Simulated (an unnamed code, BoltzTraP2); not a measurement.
# Strain and the band edges of Cs2O

What does a small strain do to the gap and valleys of Cs2O? The cell was relaxed beforehand at this level; its volume lies 9.5 % under that of the starting entry.

Main program and level: unnamed code; DFT LDA, scalar-relativistic, plane waves, PAW.

### Step 1. The structure

The structure is trigonal, space group R-3m (No. 166). The conventional cell has a = 4.004 Å, b = 4.004 Å, c = 19.419 Å, α = 90.00°, β = 90.00°, γ = 120.00°. Nearest to Cs lie 3 O at 2.76 Å. Nearest to O lie 6 Cs at 2.76 Å. Farther neighbours and most contacts between anions are not listed.

### Step 2. Tight relaxation

The runs that follow take small differences, which need a base closer to rest than an ordinary relaxation gives.

input.yaml reads:

```yaml
crystal:
  lattice:
    - [2.0021432869, 1.1559377952, 6.4728782977]
    - [-2.0021432869, 1.1559377952, 6.4728782977]
    - [0.0, -2.3118761018, 6.4728782064]
  atoms:
    - { symbol: Cs, position: [0.2555084155, 0.2555084155, 0.2555084155] }
    - { symbol: Cs, position: [0.7444915845, 0.7444915845, 0.7444915845] }
    - { symbol: O, position: [1.0, 0.0, 0.0] }
kpoints:
  mp_grid: { grid: [9, 9, 9] }
hamiltonian:
  xc: lda
scf:
  occupations: { method: fixed }
output:
  forces: true
  stress: true
  eigenvalues: true
  write_density: true
  write_potential: true
  elf: true
  volumetric_format: npy
relax:
  adjacent_minimum: "off"
  f_tol: 0.001
  max_steps: 60
  cell: { stress_tol: 0.01 }
```

Started as:

```console
> dft run input.yaml --threads 2 --pin off --max-ram 5120MiB --backend cpu --events-out ev --progress --plain --runs-dir out
```

Numbers of over 12 decimals in the logs are rounded to 6 here.

What it wrote:

```text
[...]
F+E_penalty+E_count = -11565.92533341 eV   max|allowed force component| = 1.488e-4 eV/Å   (the final SCF, on the basis selected at the relaxed cell)
  cell:  # Å, volume = 89.8904 Å³
    - [2.002104, 1.155915, 6.473652]
    - [-2.002104, 1.155915, 6.473652]
    - [0, -2.311830, 6.473652]
  atoms:
    - { symbol: Cs, position: [0.255540, 0.255540, 0.255540] }
    - { symbol: Cs, position: [0.744460, 0.744460, 0.744460] }
    - { symbol: O, position: [1.0, 5.551115123125783e-17, 0.0] }
[key lines of the parts left out:]
SCF converged after 10 iterations
Free energy (F): -11565.925333 eV
Fermi energy:    6.672269 eV
P = ⅓ Tr σ = -0.0004 GPa (-0.004 kbar)
```

Elapsed: 14 s, on 2 threads of Arm Neoverse V2, shared host; peak memory 0.42 GiB; 28 s of CPU time.

Little changed from the start: no atom moved by 0.005 Å and no cell edge by 0.1 %.

Numbers from this step:

```
free energy                         : -11565.9253 eV
pressure                            : -3.57e-4 GPa
energy per atom                     : -3855.3084 eV
volume per atom                     : 29.96 Å³
VBM k                               : 0, 0, 0.4444
CBM k                               : 0, 0, 0
gap on the ground-state mesh        : 1.326 eV
direct gap on the ground-state mesh : 1.984 eV
```

### Step 3. Curvature at the band edges

The curvature is taken from levels at small steps around each extremum, in 13 directions and at two step lengths.

input.yaml reads:

```yaml
crystal:
  lattice:
    - [2.0021036074, 1.1559148862, 6.4736524234]
    - [-2.0021036074, 1.1559148862, 6.4736524234]
    - [0.0, -2.3118302838, 6.4736523321]
  atoms:
    - { symbol: Cs, position: [0.2555401197, 0.2555401197, 0.2555401197] }
    - { symbol: Cs, position: [0.7444598803, 0.7444598803, 0.7444598803] }
    - { symbol: O, position: [1.0, 0.0, 0.0] }
kpoints:
  mp_grid: { grid: [9, 9, 9] }
hamiltonian:
  xc: lda
scf:
  occupations: { method: gaussian, width: 0.01 }
  n_extra_bands: 9
output:
  eigenvalues: true
  eigenstates:
    kpoints:
      - [0.0, 0.0, 0.0]
      - [0.002549157, -0.002549157, 0.0]
      - [0.001471757, 0.001471757, -0.002943514]
      - [0.00824251, 0.00824251, 0.00824251]
      - [0.002843216, -0.000761838, -0.002081379]
      - [0.000761838, -0.002843216, 0.002081379]
      - [0.007630861, 0.004025808, 0.005828335]
      - [-0.004025808, -0.007630861, -0.005828335]
      [... 151 more points cut here ...]
checkpoint:
  read: start.run
  write: ck
  compress: false
  write_wavefunctions: false
  write_every: 100000
```

What it wrote:

```text
Warning: checkpoint.read: basis.fft_grid_basis: the saved state records [[1, -1, 0], [0, 1, 0], [0, -1, 1]]; without it this run's FFT boxes would lie on [[1, 0, -1], [0, 1, -1], [0, 0, 1]]; this run lays them on the saved basis, on which the saved density and orbitals are stored
[...]
Crystal: 3 atoms, lattice volume = 89.890 Å³
Basis set: ecut = 420 eV, 1761 PW (Γ), FFT grids on a1−a2, a2, −a2+a3
[...]
--- Band table (eV; the first three rows and the last of 85) ---
  k-point 0: bands = [... 8 lower, -0.4577, 5.6738, 6.0141, 6.0141, 7.9978, 10.3977, 12.0069, 12.0069, ... 5 higher]
  k-point 1: bands = [... 8 lower, -0.4851, 5.8209, 5.9687, 6.0734, 8.4187, 10.4494, 11.5593, 12.0998, ... 5 higher]
  k-point 2: bands = [... 8 lower, -0.5988, 5.9053, 6.2064, 6.2441, 9.0647, 10.6482, 10.9829, 11.5339, ... 5 higher]
  k-point 84: bands = [... 8 lower, -0.5297, 5.7812, 6.0741, 6.0868, 9.2408, 10.1179, 10.8485, 11.9914, ... 5 higher]
[key lines of the parts left out:]
SCF converged after 3 iterations
Free energy (F): -11565.925333 eV
Fermi energy:    7.335101 eV
```

The job ended after 7.4 s (2 threads; peak memory 0.4 GiB).

This step gave:

```
gap                             : 1.299 eV
least direct gap at the extrema : 1.984 eV
```

Principal masses from central differences at 0.008 and 0.03 1/Å; none where several bands meet, where no mass tensor could be fitted or where the gap at the point is too small for a parabola. Band extrema:

```tsv
band	point	k1	k2	k3	valleys in the zone	degeneracy	E - E_VBM (eV)	direct gap there (eV)	m1 (m_e)	m2 (m_e)	m3 (m_e)	DOS mass of one valley (m_e)	conductivity mass (m_e)	non-parabolicity (1/eV)
conduction	Γ	0	0	0	1	1	1.299	1.984	0.309	0.309	0.376	0.33	0.329	-
conduction	F	0	-0.5	-0.5	3	1	2.294	2.499	0.385	0.632	0.986	0.622	0.578	-
valence	L	0	0	-0.5	3	1	0	3.162	0.884	2.12	2.56	1.69	1.5	-
```

The refined gap is 1.299 eV, 27 meV under the value on the ground-state mesh, which misses an extremum. Spin–orbit coupling is left out, and with these heavy atoms it can move the edges and change the masses.

### Step 4. Strained cell: uniform, +0.5 %

Uniform scaling of the cell gives the volume potentials and the stiffness against it.

The cell differs from the one that the last finished run ended in (a 6.874 → 6.908 Å, b 6.874 → 6.908 Å, c 6.874 → 6.908 Å).

input.yaml reads:

```yaml
crystal:
  lattice:
    - [2.0121141254, 1.1616944606, 6.5060206855]
    - [-2.0121141254, 1.1616944606, 6.5060206855]
    - [0.0, -2.3233894352, 6.5060205938]
  atoms:
    - { symbol: Cs, position: [0.2555401197, 0.2555401197, 0.2555401197] }
    - { symbol: Cs, position: [0.7444598803, 0.7444598803, 0.7444598803] }
    - { symbol: O, position: [1.0, 0.0, 0.0] }
kpoints:
  mp_grid: { grid: [6, 6, 6] }
hamiltonian:
  xc: lda
scf:
  occupations: { method: gaussian, width: 0.01 }
  n_extra_bands: 6
output:
  forces: true
  stress: true
  eigenvalues: true
  eigenstates:
    kpoints: [[0.0, 0.0, 0.0], [0.0, 0.0, 0.5], [0.0, 0.5, 0.0], [0.5, 0.0, 0.0]]
  write_potential: true
  volumetric_format: npy
relax:
  adjacent_minimum: "off"
  f_tol: 0.002
  max_steps: 30
```

What it wrote:

```text
[...]
k-point 31: bands = [... 8 lower, -0.7432, 5.4704, 5.8926, 5.8926, 9.1368, 9.6314, 11.1028, 12.1276, ... 2 higher]
--- Relaxed structure (4 steps of the walk, 3 accepted, 0 SCFs on fresh bases) ---
  F+E_penalty+E_count = -11565.92431605 eV   max|allowed force component| = 1.291e-3 eV/Å
  atoms:
    - { symbol: Cs, position: [0.256206, 0.256206, 0.256206] }
    - { symbol: Cs, position: [0.743794, 0.743794, 0.743794] }
    - { symbol: O, position: [1.0, 0.0, 0.0] }
[key lines of the parts left out:]
SCF converged after 3 iterations
Free energy (F): -11565.924316 eV
Fermi energy:    7.175721 eV
P = ⅓ Tr σ = -0.2147 GPa (-2.147 kbar)
```

The job ended after 6 s (2 threads; peak memory 0.35 GiB).

Relaxation path:

```tsv
step	energy less that of the first step (eV)	largest force component (eV/Å)
1	0.0000	0.0767
2	0.0211	0.3548
3	-0.0010	0.0012
4	-0.0010	0.0013
```

Relaxation step 2 was tried and not accepted.

The run keeps the 12 symmetry operations that it works with, so distortions that break them were not tested.

The atoms that moved most (Å):

```tsv
atom	dx	dy	dz	length
Cs2	0.000	0.000	-0.013	0.013
Cs1	0.000	0.000	0.013	0.013
```

The relaxed structure:

```xyz
3
Lattice="2.0121 1.1617 6.5060 -2.0121 1.1617 6.5060 0.0000 -2.3234 6.5060" Properties=species:S:1:pos:R:3 pbc="T T T"
Cs    0.0000    0.0000    5.0006
Cs    0.0000    0.0000   14.5174
O     2.0121    1.1617    6.5060
```

From the run's Fermi level; bands 1 to 12 are filled. Levels at the listed points:

```tsv
k1	k2	k3	band 10 (eV)	band 11 (eV)	band 12 (eV)	band 13 (eV)	band 14 (eV)	band 15 (eV)
0	0	0	-1.639	-1.297	-1.297	0.6139	3.082	4.671
0	0	0.5	-1.284	-0.9065	-0.614	2.533	2.648	3.442
0	0.5	0	-1.284	-0.9065	-0.614	2.533	2.648	3.442
0.5	0	0	-1.284	-0.9065	-0.614	2.533	2.648	3.442
```

The pressure is -0.21 GPa.

From the first step to the last the energy fell by 0.001 eV, and the largest move was 0.013 Å (Cs2 and 1 other atom alike).

### Step 5. Strained cell: uniform, -0.5 %

The opposite sign, so that central differences cancel the even orders.

The cell differs from the one that the last finished run ended in (a 6.908 → 6.840 Å, b 6.908 → 6.840 Å, c 6.908 → 6.840 Å).

input.yaml, as its differences from that of step 4:

```diff
@@ -2,5 +2,5 @@
   lattice:
-    - [2.0121141254, 1.1616944606, 6.5060206855]
-    - [-2.0121141254, 1.1616944606, 6.5060206855]
-    - [0.0, -2.3233894352, 6.5060205938]
+    - [1.9920930894, 1.1501353118, 6.4412841613]
+    - [-1.9920930894, 1.1501353118, 6.4412841613]
+    - [0.0, -2.3002711324, 6.4412840704]
   atoms:
```

What it wrote:

```text
[...]
Crystal: 3 atoms, lattice volume = 88.549 Å³
Basis set: ecut = 420 eV, 1749 PW (Γ), FFT grids on a1−a2, a2, −a2+a3
Bands: 18, of which v1, the nominal top of the filled ones, is band 12 counted from 1 (11 counted from 0)
Symmetry: 12 space group operations
[...]
k-points: 32 of 216
[...]
k-point 31: bands = [... 8 lower, -0.4173, 5.7427, 6.1680, 6.1680, 9.5969, 9.9149, 11.4963, 12.4255, ... 2 higher]
--- Relaxed structure (4 steps of the walk, 3 accepted, 0 SCFs on fresh bases) ---
  F+E_penalty+E_count = -11565.92419192 eV   max|allowed force component| = 1.426e-3 eV/Å
  atoms:
    - { symbol: Cs, position: [0.254873, 0.254873, 0.254873] }
    - { symbol: Cs, position: [0.745127, 0.745127, 0.745127] }
    - { symbol: O, position: [1.0, 5.551115123125783e-17, -5.551115123125783e-17] }
[key lines of the parts left out:]
SCF converged after 6 iterations
Free energy (F): -11565.924192 eV
Fermi energy:    7.526830 eV
P = ⅓ Tr σ = 0.2368 GPa (2.368 kbar)
```

Elapsed: 5.8 s, on 2 threads; peak memory 0.35 GiB.

The steps of the relaxation:

```tsv
step	energy less that of the first step (eV)	largest force component (eV/Å)
1	0.0000	0.0794
2	0.0259	0.4142
3	-0.0010	0.0015
4	-0.0010	0.0014
```

Relaxation step 2 was tried and not accepted.

Forces are held to the 12 operations that the run works with; a distortion that breaks them can't arise in this run.

The atoms that moved most (Å):

```tsv
atom	dx	dy	dz	length
Cs1	0.000	0.000	-0.013	0.013
Cs2	0.000	0.000	0.013	0.013
```

Final coordinates:

```
Cs O
1.0
     1.99209    1.15014    6.44128
    -1.99209    1.15014    6.44128
     0.00000   -2.30027    6.44128
Cs O
2 1
Direct
  0.25487 0.25487 0.25487
  0.74513 0.74513 0.74513
  0.00000 0.00000 0.00000
```

From the run's Fermi level; bands 1 to 12 are filled. Levels at the listed points:

```tsv
k1	k2	k3	band 10 (eV)	band 11 (eV)	band 12 (eV)	band 13 (eV)	band 14 (eV)	band 15 (eV)
0	0	0	-1.712	-1.374	-1.374	0.6855	3.013	4.643
0	0	0.5	-1.391	-0.9819	-0.6856	2.49	2.686	3.329
0	0.5	0	-1.391	-0.9819	-0.6856	2.49	2.686	3.329
0.5	0	0	-1.391	-0.9819	-0.6856	2.49	2.686	3.329
```

The pressure is 0.24 GPa.

### Step 6. Strained cell: along x, +0.5 %

A stretch along x gives the potentials and stresses for that axis.

input.yaml, as its differences from that of step 5:

```diff
@@ -2,5 +2,5 @@
   lattice:
-    - [1.9920930894, 1.1501353118, 6.4412841613]
-    - [-1.9920930894, 1.1501353118, 6.4412841613]
-    - [0.0, -2.3002711324, 6.4412840704]
+    - [2.0121141254, 1.1559148862, 6.4736524234]
+    - [-2.0121141254, 1.1559148862, 6.4736524234]
+    - [0.0, -2.3118302838, 6.4736523321]
   atoms:
```

What it wrote:

```text
[...]
Crystal: 3 atoms, lattice volume = 90.340 Å³
Basis set: ecut = 420 eV, 1761 PW (Γ), FFT grids on a1−a2, a2, −a2+a3
Bands: 18, of which v1, the nominal top of the filled ones, is band 12 counted from 1 (11 counted from 0)
Symmetry: 4 space group operations
[...]
k-points: 68 of 216
[...]
k-point 67: bands = [... 8 lower, -0.6376, 5.5595, 5.9764, 5.9876, 9.2964, 9.7271, 11.2342, 12.1856, ... 2 higher]
--- Relaxed structure (3 steps of the walk, 2 accepted, 0 SCFs on fresh bases) ---
  F+E_penalty+E_count = -11565.92496652 eV   max|allowed force component| = 8.236e-4 eV/Å
  atoms:
    - { symbol: Cs, position: [0.255778, 0.255778, 0.255612] }
    - { symbol: Cs, position: [0.744222, 0.744222, 0.744388] }
    - { symbol: O, position: [1.000000, -5.551115123125783e-17, 0.0] }
[key lines of the parts left out:]
SCF converged after 6 iterations
Free energy (F): -11565.924967 eV
Fermi energy:    7.292891 eV
P = ⅓ Tr σ = -0.0826 GPa (-0.826 kbar)
```

It took 10 s on 2 threads; peak memory 0.39 GiB; 20 s of CPU time.

No atom moved by 0.005 Å in the relaxation.

From the run's Fermi level; bands 1 to 12 are filled. Levels at the listed points:

```tsv
k1	k2	k3	band 10 (eV)	band 11 (eV)	band 12 (eV)	band 13 (eV)	band 14 (eV)	band 15 (eV)
0	0	0	-1.667	-1.331	-1.319	0.6371	3.057	4.622
0	0	0.5	-1.325	-0.9363	-0.6371	2.52	2.667	3.408
0	0.5	0	-1.316	-0.9306	-0.6374	2.527	2.655	3.41
0.5	0	0	-1.316	-0.9306	-0.6374	2.527	2.655	3.41
```

### Step 7. Strained cell: along x, -0.5 %

The opposite sign, so that central differences cancel the even orders.

input.yaml, as its differences from that of step 6:

```diff
@@ -2,4 +2,4 @@
   lattice:
-    - [2.0121141254, 1.1559148862, 6.4736524234]
-    - [-2.0121141254, 1.1559148862, 6.4736524234]
+    - [1.9920930894, 1.1559148862, 6.4736524234]
+    - [-1.9920930894, 1.1559148862, 6.4736524234]
     - [0.0, -2.3118302838, 6.4736523321]
```

What it wrote:

```text
[...]
Crystal: 3 atoms, lattice volume = 89.441 Å³
Basis set: ecut = 420 eV, 1757 PW (Γ), FFT grids on a1−a2, a2, −a2+a3
Bands: 18, of which v1, the nominal top of the filled ones, is band 12 counted from 1 (11 counted from 0)
Symmetry: 4 space group operations
[...]
k-points: 68 of 216
[...]
k-point 67: bands = [... 8 lower, -0.5195, 5.6507, 6.0703, 6.0816, 9.4334, 9.8191, 11.3581, 12.2963, ... 2 higher]
--- Relaxed structure (4 steps of the walk, 3 accepted, 0 SCFs on fresh bases) ---
  F+E_penalty+E_count = -11565.92494810 eV   max|allowed force component| = 9.812e-4 eV/Å
  atoms:
    - { symbol: Cs, position: [0.255307, 0.255307, 0.255471] }
    - { symbol: Cs, position: [0.744693, 0.744693, 0.744529] }
    - { symbol: O, position: [1.0, 5.551115123125783e-17, 0.0] }
[key lines of the parts left out:]
SCF converged after 3 iterations
Free energy (F): -11565.924948 eV
Fermi energy:    7.405160 eV
P = ⅓ Tr σ = 0.0872 GPa (0.872 kbar)
```

Wall time 12 s (2 threads); peak memory 0.39 GiB; 24 s of CPU time.

No atom moved by 0.005 Å in the relaxation.

From the run's Fermi level; bands 1 to 12 are filled. Levels at the listed points:

```tsv
k1	k2	k3	band 10 (eV)	band 11 (eV)	band 12 (eV)	band 13 (eV)	band 14 (eV)	band 15 (eV)
0	0	0	-1.683	-1.349	-1.337	0.6613	3.041	4.64
0	0	0.5	-1.347	-0.9505	-0.6615	2.505	2.669	3.365
0	0.5	0	-1.356	-0.9567	-0.6613	2.497	2.681	3.363
0.5	0	0	-1.356	-0.9567	-0.6613	2.497	2.681	3.363
```

(Continued in part 2 of 2.)

[Launcher and loader lines and one remark on files are left out of these logs.]

[Logs are printed without paths, hosts, clocks, repeated set-up lines and the standing remarks that a program may print on its own settings, such as how far it seeks lower states.]

[Hosts, paths, dates, database ids (printed as entryN), source tags and the programs' standing remarks are cut or masked in the printed files.]
